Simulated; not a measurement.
# Ti_Zr in ZrO2 (Pca2_1), charge −1, part 2 of 2

One charge state (−1) of a substitutional impurity in ZrO2 (Pca2_1), run in a cell of 96 host atoms with 1 Zr taken out and 1 Ti put in.

Plane-wave PAW DFT, PBEsol; relaxation and single points of a defect supercell at fixed charge in a uniform background.

So far: The starting structure; Relaxation, PBEsol.

**3. Single point on the relaxed structure**

Level of this step: plane-wave PAW DFT, PBEsol; single point of a charged defect supercell on the structure relaxed with PBEsol; PAW set soft_1.

The relaxed structure is kept and the sampling changed to a 2×2×2 shifted mesh. This run also reports how far each state near the gap is spread, and the spin density at the nuclei.

The sampling is now a 2×2×2 shifted mesh.

Input file qm1_M1.point/input.yaml:

```yaml
crystal:
  checkpoint: "../qm1_M1.relax.run"
  host: checkpoint
total_charge: -1
basis:
  ecutwfc: 420
  xc_grid: 2
hamiltonian:
  xc: pbesol
  pseudopotentials: { kind: paw, paw: { folder: soft_1 }, xc_functional: pbe }
kpoints:
  mp_grid: { grid: [2, 2, 2], shift: [0.5, 0.5, 0.5] }
magnetization:
  spin_polarized: true
  initial_magnetization: 1
  spin_locking: { lock_magnetization: hard }
scf:
  occupations: { method: fermi_dirac, width: 0.01 }
  max_iter: 80
output:
  forces: true
  eigenvalues: true
  charged_corrections:
    epsilon: [5.41, 5.73, 5.43]
    static_epsilon: [22.67, 29.02, 27.41]
    defect_position: [0.551156, 0.366413, 0.623663]
  eigenstates: { localisation: true }
  populations: true
  efg: {}
  band_densities: [{ bands: [v1, v1] }, { bands: [c1, c1] }]
  write_density: true
  write_potential: true
  volumetric_format: npy
checkpoint:
  read: "../qm1_M1.relax.run"
  write: "../qm1_M1.point.run"
  compress: false
  write_wavefunctions: false
  write_every: 100000
```

The run is started by

```sh
> dft run input.yaml --threads 8 --pin off --max-ram 22609MiB --backend cpu --events-out ev --progress --plain --runs-dir out
```

Numbers of over 12 decimals in the logs are rounded to 6 here.

Output:

```text
[...]
crystal.checkpoint: the structure is that of <dir>, a `relax` run, at its step 6: its result, under pbesol at a charge of -1 e; 96 atoms read, 1 with a starting moment; crystal.structure_sha256 for this input is
Zr: output.efg is read without spin–orbit coupling, which moves field gradients at and beside such atoms by some per cent and up to a factor of two; PAW files take it under magnetization.noncollinear and magnetization.spin_orbit
[...]
Crystal: 96 atoms, lattice volume = 1076.888 Å³
Basis set: ecut = 420 eV, 21045 PW (Γ), exchange–correlation on 144×160×144 points (8 copies of the dense FFT grid, shifted against one another)
Bands: 481, of which v1, the nominal top of the filled ones, is band 385 counted from 1 (384 counted from 0)
Symmetry: 1 space group operations
[...]
k-points: 4 of 8 (time reversal used)
[...]
Stability of the state it starts from, as read at its close in the collinear treatment: not read negative (Ritz values of 1 − χ₀K, real part plus size of imaginary part, from 0.80 to 1.0, by its mixing steps under no symmetry); [...]
Starting moments: Σ|m| = 1 μB on 1 of 96 sites; this step starts from the density that it was given
[...]
iter 1 solved again at ethr=1.22e-7 eV; its pass at ethr=3.10e-3 eV (dr2=9.38e-4 eV) is discarded
[...]
SCF iter   8: F=-166513.434158 eV  HF=-166513.434158 eV  |F-HF|=4.39e-9  |Δ(HF+E_count)|=   7.63e-9  Δρ=7.36e-7 (↑7.36e-7 ↓4.29e-7)  dr2=7.45e-9  dr2_m=9.85e-10  M=1.000 μB ∫|m|=1.119 μB  ethr=2.42e-12  ⟨swp⟩=6.8  Hψ=17882  notcnv=0
SCF 1 converged in 8 iterations: F = -166513.434158 eV  dr2 = 7.45e-9
[...]
SCF converged after 8 iterations
[...]
Magnetization: 1.0000 μB (385.0000 up, 384.0000 down)
Absolute magnetization: 1.1172 μB (∫|ρ↑−ρ↓|, with the PAW one-centre terms)
[...]
Per-site moments (μB) at R_I (Å): [(0.000111897, 0.838281), (0.006938, 0.845706), (0.000209916, 0.838262), [... 93 left out ...]
Free energy (F): -166513.434158 eV
[...]
Internal energy: -166513.433923 eV  (E = F + TS)
E sigma→0 (E₀):  -166513.434041 eV
Entropy (-TS):   -0.000235 eV (-0.002 meV/atom)
Fermi energy:    14.495820 (↑ 14.495820, ↓ 12.899737) eV
[...]
--- Forces (eV/Å), atoms counted from 1 ---
  atom   1  Zr    -0.00013533    -0.00441599     0.00336025
  atom   2  Zr     0.01560985     0.01616275     0.00459321
  [... 31 atoms left out ...]
  atom  34  O      0.00676697    -0.00264667     0.00103033
  [... 1 atom left out ...]
  atom  36  O      0.00203368     0.00836356    -0.01356549
  [... 5 atoms left out ...]
  atom  42  O     -0.00382917     0.01135402     0.01035668
  [... 36 atoms left out ...]
  atom  79  Ti    -0.00936770    -0.02161055     0.00214724
  [... 5 atoms left out ...]
  atom  85  O     -0.00167355    -0.01029177     0.00681030
  [... 1 atom left out ...]
  atom  87  O      0.00602367     0.00343364    -0.00813902
  [... 4 atoms left out ...]
  atom  92  O      0.00260655     0.00099667     0.00139997
  atom  93  O      0.00351704     0.00712092     0.01439577
  [... 1 atom left out ...]
  atom  95  O      0.00331700    -0.00982282    -0.00020383
  [... 1 atom left out ...]
  max |Σ_I F_I| component: 1.92e-5 eV/Å
--- PAW observables at the nuclei: V_zz in 10²¹ V/m², potentials from the cell's mean, atoms counted from 1 ---
  [... 2 lines on atoms farther from the defect left out ...]
  atom   2  Zr V_zz =    -3.785374   η = 0.8208   by run symmetry: allowed
            electrostatic potential = -5926.370261 V   contact ρ = 507902.401636 e/Å³   contact ρ_s (e/Å³): all electrons +0.005383, valence +0.016996
  [... 62 lines on atoms farther from the defect left out ...]
  atom  34  O  V_zz =    +1.857784   η = 0.3108   by run symmetry: allowed
[...]
atom  36  O  V_zz =    +2.451185   η = 0.9643   by run symmetry: allowed
[...]
atom  42  O  V_zz =    -2.147583   η = 0.6421   by run symmetry: allowed
[...]
atom  79  Ti V_zz =    +7.249823   η = 0.6534   by run symmetry: allowed
[...]
atom  85  O  V_zz =    -2.628786   η = 0.5492   by run symmetry: allowed
[...]
atom  87  O  V_zz =    +1.714518   η = 0.7959   by run symmetry: allowed
[...]
atom  92  O  V_zz =    +2.237211   η = 0.5012   by run symmetry: allowed
[...]
atom  93  O  V_zz =    -2.698685   η = 0.4510   by run symmetry: allowed
[...]
atom  95  O  V_zz =    +2.325105   η = 0.4618   by run symmetry: allowed
[...]
F Makov-Payne    = n/a  (the rows are of the electrons' constant alone; dft place-levels tells what screens the charge)
[...]
--- Band table (eV; the first three rows and the last of 8) ---
[...]
[... further k-points left out ...]
--- Löwdin populations: 96 sites ---
  site symbol       q [e]    m [muB]
     0     Zr     10.5858     0.0003
     1     Zr     10.5908     0.0196
  [... 31 atoms left out ...]
    33      O      6.6697    -0.0049
  [... 1 atom left out ...]
    35      O      6.6687    -0.0079
  [... 5 atoms left out ...]
    41      O      6.6722    -0.0071
  [... 36 atoms left out ...]
    78     Ti     10.7375     0.8292
  [... 5 atoms left out ...]
    84      O      6.6557    -0.0011
  [... 1 atom left out ...]
    86      O      6.6876    -0.0023
  [... 4 atoms left out ...]
    91      O      6.6607    -0.0007
    92      O      6.6876    -0.0122
  [... 1 atom left out ...]
    94      O      6.6819     0.0017
  [... 1 atom left out ...]
  spilling = 0.004191 (of n_electrons = 769.000000)
--- Band densities, each state counted as filled ---
  window                                       electrons  max residual (eV)  cut levels
  bands: [v1, v1]                    1.000000 + 1.000000             1.1e-4           0
  bands: [c1, c1]                    1.000000 + 1.000000             4.0e-5           0
```

It took 5.2 min on 8 threads of Arm Neoverse V2, shared host; peak memory 15 GiB; 37 min of CPU time.

Under PBEsol at a 2×2×2 shifted mesh the largest force component on this structure is 0.02 eV/Å.

From eigenstates.tsv, first k-point; energies on the run's zero. The participation number counts the atoms that a state is spread over, of 96; bands count from 0.

| spin | band | energy (eV) | occupation | participation | largest share on | share |
| --- | --- | --- | --- | --- | --- | --- |
| down | 378 | 10.721 | 1.00 | 33.5 | O13 | 0.07 |
| down | 379 | 10.752 | 1.00 | 34.6 | O69 | 0.07 |
| down | 380 | 10.775 | 1.00 | 34.1 | O59 | 0.07 |
| down | 381 | 10.816 | 1.00 | 42.7 | O36 | 0.05 |
| down | 382 | 10.906 | 1.00 | 27.5 | O41 | 0.07 |
| down | 383 | 10.941 | 1.00 | 21.7 | O93 | 0.14 |
| down | 384 | 14.873 | 0.00 | 6.9 | Ti79 | 0.37 |
| down | 385 | 14.952 | 0.00 | 49.7 | Zr53 | 0.04 |
| down | 386 | 14.971 | 0.00 | 48.9 | Ti79 | 0.05 |
| down | 387 | 15.029 | 0.00 | 49.1 | Zr32 | 0.04 |
| down | 388 | 15.060 | 0.00 | 48.4 | Zr31 | 0.05 |
| up | 379 | 10.751 | 1.00 | 34.7 | O69 | 0.07 |
| up | 380 | 10.775 | 1.00 | 33.7 | O59 | 0.07 |
| up | 381 | 10.814 | 1.00 | 42.6 | O36 | 0.05 |
| up | 382 | 10.905 | 1.00 | 27.4 | O41 | 0.07 |
| up | 383 | 10.942 | 1.00 | 21.9 | O93 | 0.14 |
| up | 384 | 14.433 | 1.00 | 2.2 | Ti79 | 0.67 |
| up | 385 | 14.561 | 0.00 | 2.3 | Ti79 | 0.66 |
| up | 386 | 14.939 | 0.00 | 50.9 | Zr6 | 0.05 |
| up | 387 | 14.961 | 0.00 | 58.1 | Zr2 | 0.03 |
| up | 388 | 15.000 | 0.00 | 36.5 | Ti79 | 0.10 |
| up | 389 | 15.046 | 0.00 | 50.3 | Zr31 | 0.04 |

Under PBEsol at the first k-point of a 2×2×2 shifted mesh, the highest filled state is spin up, spread over 2 of 96 atoms, and the lowest empty one, 0.13 eV above it, is spin up, spread over 2 of 96 atoms.

Valence electrons by atom (Löwdin), nearest atoms first, with the excess over far atoms of the same element, which can also hold differences between inequivalent host sites (the log counts sites from 0):

| atom | distance from the centre (Å) | electrons | excess |
| --- | --- | --- | --- |
| Ti79 | 0.07 | 10.738 | - |
| O93 | 1.97 | 6.688 | 0.018 |
| O87 | 2.08 | 6.688 | 0.018 |
| O42 | 2.12 | 6.672 | 0.003 |
| O36 | 2.13 | 6.669 | 0.000 |
| O95 | 2.14 | 6.682 | 0.013 |
| O34 | 2.22 | 6.670 | 0.001 |
| O92 | 2.28 | 6.661 | -0.008 |

The largest moments in the atoms' spheres: Ti79 0.57, Zr77 0.01, O93 -0.01, Zr29 0.01, Zr28 0.01, Zr2 0.01 μB.

Isotropic hyperfine couplings from the contact spin densities (Fermi contact term with core polarisation, no dipolar part), the largest:

```csv
atom,isotope,distance from the centre (Å),contact spin density (e/Å³),A (MHz)
Ti79,47Ti,0.07,-0.648,24.2
O93,17O,1.97,-0.0551,5.0
Zr77,91Zr,3.72,-0.0780,4.8
O12,17O,3.48,0.0486,-4.4
O36,17O,2.13,-0.0457,4.1
O42,17O,2.12,-0.0387,3.5
Zr30,91Zr,3.50,0.0549,-3.4
Zr29,91Zr,3.74,-0.0479,3.0
O87,17O,2.08,-0.0310,2.8
Zr78,91Zr,3.49,0.0435,-2.7
```

Spin density in the bc plane at fractional x = 0.551, through the centre, with atoms of Zr and O and Ti within 0.45 Å of it.

Values in e/Å³, 13 rows by 16 columns, each cell a mean:
```
 0.00  0.00  0.00  0.00  0.00  0.00  0.00  0.00  0.00  0.00  0.00  0.00  0.00  0.00  0.00  0.00
 0.00  0.00  0.00  0.00  0.00  0.00  0.00  0.00  0.00  0.00  0.00  0.00  0.00  0.00  0.00  0.00
 0.00  0.00  0.00  0.00  0.00  0.00  0.00  0.00  0.00  0.00  0.00  0.00  0.00  0.00  0.00  0.00
 0.00  0.00  0.00  0.00  0.00  0.13  0.09  0.00  0.00  0.00  0.00  0.00  0.00  0.00  0.00  0.00
 0.00  0.00  0.00  0.00  0.03  0.38  0.31  0.02  0.00  0.00  0.00  0.00  0.00  0.00  0.00  0.00
 0.00  0.00  0.00  0.00  0.02  0.17  0.23  0.00 -0.02  0.00  0.00  0.00  0.00  0.00  0.00  0.00
 0.00  0.00  0.00  0.00  0.00  0.03  0.04  0.00  0.00  0.00  0.00  0.00  0.00  0.00  0.00  0.00
 0.00  0.00  0.00  0.00  0.00  0.00  0.00  0.00  0.00  0.00  0.00  0.00  0.00  0.00  0.00  0.00
 0.00  0.00  0.00  0.00  0.00  0.00  0.00  0.00  0.00  0.00  0.00  0.00  0.00  0.00  0.00  0.00
 0.00  0.00  0.00  0.00  0.00  0.00  0.00  0.00  0.00  0.00  0.00  0.00  0.00  0.00  0.00  0.00
 0.00  0.00  0.00  0.00  0.00  0.00  0.00  0.00  0.00  0.00  0.00  0.00  0.00  0.00  0.00  0.00
 0.00  0.00  0.00  0.00  0.00  0.00  0.00  0.00  0.00  0.00  0.00  0.00  0.00  0.00  0.00  0.00
 0.00  0.00  0.00  0.00  0.00  0.00  0.00  0.00  0.00  0.00  0.00  0.00  0.00  0.00  0.00  0.00
```
Columns run along b (11.4 Å), rows up along c (10.1 Å). Atoms in or near the plane, at fractional coordinates: Zr at (0.87, 0.37), Zr at (0.37, 0.12), O at (0.97, 0.05), O at (0.53, 0.05), O at (0.23, 0.00), Zr at (0.87, 0.87), Ti at (0.37, 0.63), O at (0.96, 0.55), O at (0.53, 0.56), O at (0.23, 0.50).

Electrostatic potential energy in the bc plane at fractional x = 0.551, through the centre, with atoms of Zr and O and Ti within 0.45 Å of it. With pseudopotentials it is smooth inside the atoms' cores, unlike the true potential.

Ten even steps from '_' (-36 eV) to '@' (17 eV), each cell a mean:
```
@@@@@@@@@@##----++@@@@@@@@@@@@@@@@%%%%%%@@@@%%++++##%%****##%%%%
@@@@@@@@@@@@%%##%%@@@@@@@@@@@@@@@@%%####%%%%@@@@%%##++..__..++%%
@@@@@@@@@@@@%%%%@@@@@@@@@@@@@@@@%%##**++##%%@@@@%%##::______::##
@@@@@@@@@@@@%%%%@@@@@@@@@@@@@@@@@@##****##%%@@@@@@##--______--##
@@@@@@@@@@@@####%%@@@@@@@@@@@@@@@@%%%%%%%%@@@@@@%%%%**--::--**%%
@@@@@@@@@@##==--##@@@@@@@@@@@@@@@@@@@@@@@@@@@@####%%%%%%##%%%%@@
@@@@@@@@@@%%++==##%%##****%%@@@@@@@@@@@@@@@@%%##%%@@@@@@@@@@@@@@
@@@@%%%%@@@@@@@@@@##--::::--##@@@@@@@@@@%%%%%%%%@@@@@@@@@@@@@@@@
@@%%%%%%%%@@@@@@@@++::......**%%%%%%@@@@%%####%%@@@@@@@@@@@@@@@@
++%%%%%%@@@@@@@@@@**::....::****--::++%%%%####%%@@@@@@@@@@@@**--
--##@@@@@@%%**++##%%**====**%%++..__--%%%%%%%%####%%@@@@@@%%--..
**@@@@@@@@**::::==@@%%%%%%@@@@##==--**@@@@@@%%----**@@@@@@%%**==
@@@@@@@@@@##----**@@@@@@@@@@@@@@@@%%%%%%%%@@%%++++##%%******%%%%
@@@@@@@@@@@@%%%%@@@@@@@@@@@@@@@@@@%%######%%@@@@%%##==..__..++%%
@@@@@@@@@@@@%%%%@@@@@@@@@@@@@@@@%%##++++**%%@@@@%%**::______::##
@@@@@@@@@@@@%%@@@@@@@@@@@@@@@@@@%%##****##%%@@@@@@##::______--##
@@@@@@@@@@@@####@@@@@@@@@@@@@@@@@@%%%%%%%%@@@@@@%%%%**--::==##%%
@@@@@@@@@@##----##@@@@@@@@@@@@@@@@@@@@@@@@@@%%**##%%%%%%##%%%%@@
@@@@@@@@@@%%++++##%%##++++##%%@@@@@@@@@@@@@@%%##%%@@@@@@@@@@@@@@
@@@@%%%%@@@@@@@@%%**::____::**%%@@@@@@@@%%%%%%%%@@@@@@@@@@@@@@@@
%%%%%%%%%%@@@@@@%%==________==%%%%%%@@@@%%####%%%%@@@@@@@@@@@@%%
++%%%%%%@@@@@@@@%%==________++##--::==%%%%####%%%%@@@@@@@@@@**--
::##@@@@@@@@**++####==....==##++..__::##@@%%%%####%%@@@@@@%%--..
++@@@@@@@@**::::==%%%%####%%@@%%==::++%%@@@@%%==--**@@@@@@%%**==
```
Columns run along b (11.4 Å; values clipped at the 3rd and 97th percentile), rows up along c (10.1 Å). Atoms in or near the plane, at fractional coordinates: Zr at (0.87, 0.37), Zr at (0.37, 0.12), O at (0.97, 0.05), O at (0.53, 0.05), O at (0.23, 0.00), Zr at (0.87, 0.87), Ti at (0.37, 0.63), O at (0.96, 0.55), O at (0.53, 0.56), O at (0.23, 0.50).

Valence density in the bc plane at fractional x = 0.551, through the centre, with atoms of Zr and O and Ti within 0.45 Å of it. It is the smooth field of the valence electrons, not physical close to the nuclei.

Values in units of 1e0 e/Å³, 13 rows by 16 columns, each cell a mean:
```
0.2 0.1 0.5 2.2 0.8 0.1 0.1 0.1 0.4 0.4 0.2 0.8 1.1 0.9 1.3 0.5
0.1 0.1 0.1 0.3 0.1 0.1 0.1 0.1 0.2 0.6 0.3 0.2 0.3 2.6 3.7 0.8
0.1 0.1 0.4 1.4 0.5 0.1 0.3 0.2 0.2 0.4 0.3 0.6 0.6 0.9 1.3 0.3
0.1 0.1 0.5 1.9 0.7 0.6 0.7 0.1 0.1 0.1 0.2 0.8 0.7 0.1 0.1 0.1
0.4 0.2 0.2 0.3 0.4 5.8 5.8 0.5 0.7 0.4 0.3 0.3 0.2 0.1 0.1 0.5
1.9 0.2 0.4 1.3 0.7 2.5 2.6 1.2 5.5 1.8 0.3 0.7 0.7 0.1 0.5 3.4
0.7 0.1 0.8 3.7 1.2 0.2 0.1 0.4 1.8 0.7 0.3 1.5 1.8 0.4 0.5 1.3
0.1 0.1 0.2 0.6 0.3 0.1 0.1 0.1 0.2 0.5 0.2 0.3 0.5 2.0 2.9 0.6
0.1 0.1 0.2 0.5 0.2 0.1 0.2 0.2 0.2 0.6 0.3 0.3 0.4 2.0 2.9 0.6
0.1 0.1 0.6 2.3 0.7 0.2 0.3 0.2 0.1 0.2 0.2 0.9 0.8 0.3 0.3 0.1
0.1 0.1 0.3 0.8 0.5 2.0 2.0 0.3 0.2 0.1 0.2 0.5 0.3 0.1 0.1 0.1
1.1 0.2 0.1 0.3 0.6 3.5 3.4 1.0 2.7 1.2 0.3 0.4 0.2 0.1 0.3 1.8
1.7 0.2 0.6 3.1 1.2 0.8 0.7 0.9 4.7 1.9 0.3 1.3 1.6 0.3 0.5 3.0
```
Columns run along b (11.4 Å), rows up along c (10.1 Å). Atoms in or near the plane, at fractional coordinates: Zr at (0.87, 0.37), Zr at (0.37, 0.12), O at (0.97, 0.05), O at (0.53, 0.05), O at (0.23, 0.00), Zr at (0.87, 0.87), Ti at (0.37, 0.63), O at (0.96, 0.55), O at (0.53, 0.56), O at (0.23, 0.50).

**4. What came out**

| Item | Value |
| --- | --- |
| charge | −1 |
| total moment | 1.00 μB, locked in the input |
| energy gained in the first finished relaxation of this state as set up | 2.11 eV, from the randomly displaced start |
| largest displacement from the ideal sites | 0.07 Å |
| neighbours of Ti79 | O 1.99, O 2.07, O 2.08, O 2.11, O 2.15, O 2.19 Å |
| correction by place-levels, image charge and alignment (PBEsol) | 0.16 eV |
| move of Ti79 off its site | 0.07 Å |
| highest filled state at the first k-point | spin up, spread over 2 of 96 atoms |
| lowest empty state at the first k-point | 0.13 eV above it, spin up, spread over 2 of 96 atoms |
| largest moment in an atom's sphere | 0.57 μB on Ti79 |
| largest contact hyperfine coupling | 24 MHz (47Ti, Ti79) |

In words: At charge −1 the cell relaxes by 2.11 eV from its start (a figure that depends in part on that start) in its first finished relaxation; after the last one (PBEsol) atoms stand up to 0.07 Å from the ideal sites; at the first k-point the highest filled state is spread over 2 of 96 atoms and the lowest empty one lies 0.13 eV above it. place-levels (PBEsol) holds charge −1 at 1 μB, and puts (0/−1) at 3.24 eV above the valence top, with a gap of 3.86 eV. The energy fell by 2.113 eV from the randomly displaced start; against the sites as typed, O93 ends farthest off, by 0.07 Å, once the mean shift is taken out. Against a neutral run at the same places, place-levels reads the difference in charge as narrow (1.34 Å where it is widest against the cell, wide from 1.76 Å); the carrier so read can be that of either run. Limits: PBEsol makes the gap too small and tends to spread out bound carriers.

[Logs are printed without paths, hosts, clocks, repeated set-up lines and the standing remarks that a program may print on its own settings, such as how far it seeks lower states.]

[Hosts, paths, dates, database ids (printed as entryN), source tags and the programs' standing remarks are cut or masked in the printed files.]

[A defect's name tells the site on which it was built; relaxed atoms can leave that site.]

[For some hosts the program warned that the k-mesh of the response run may be too coarse for force constants and the static dielectric constant; such warnings are not shown here.]
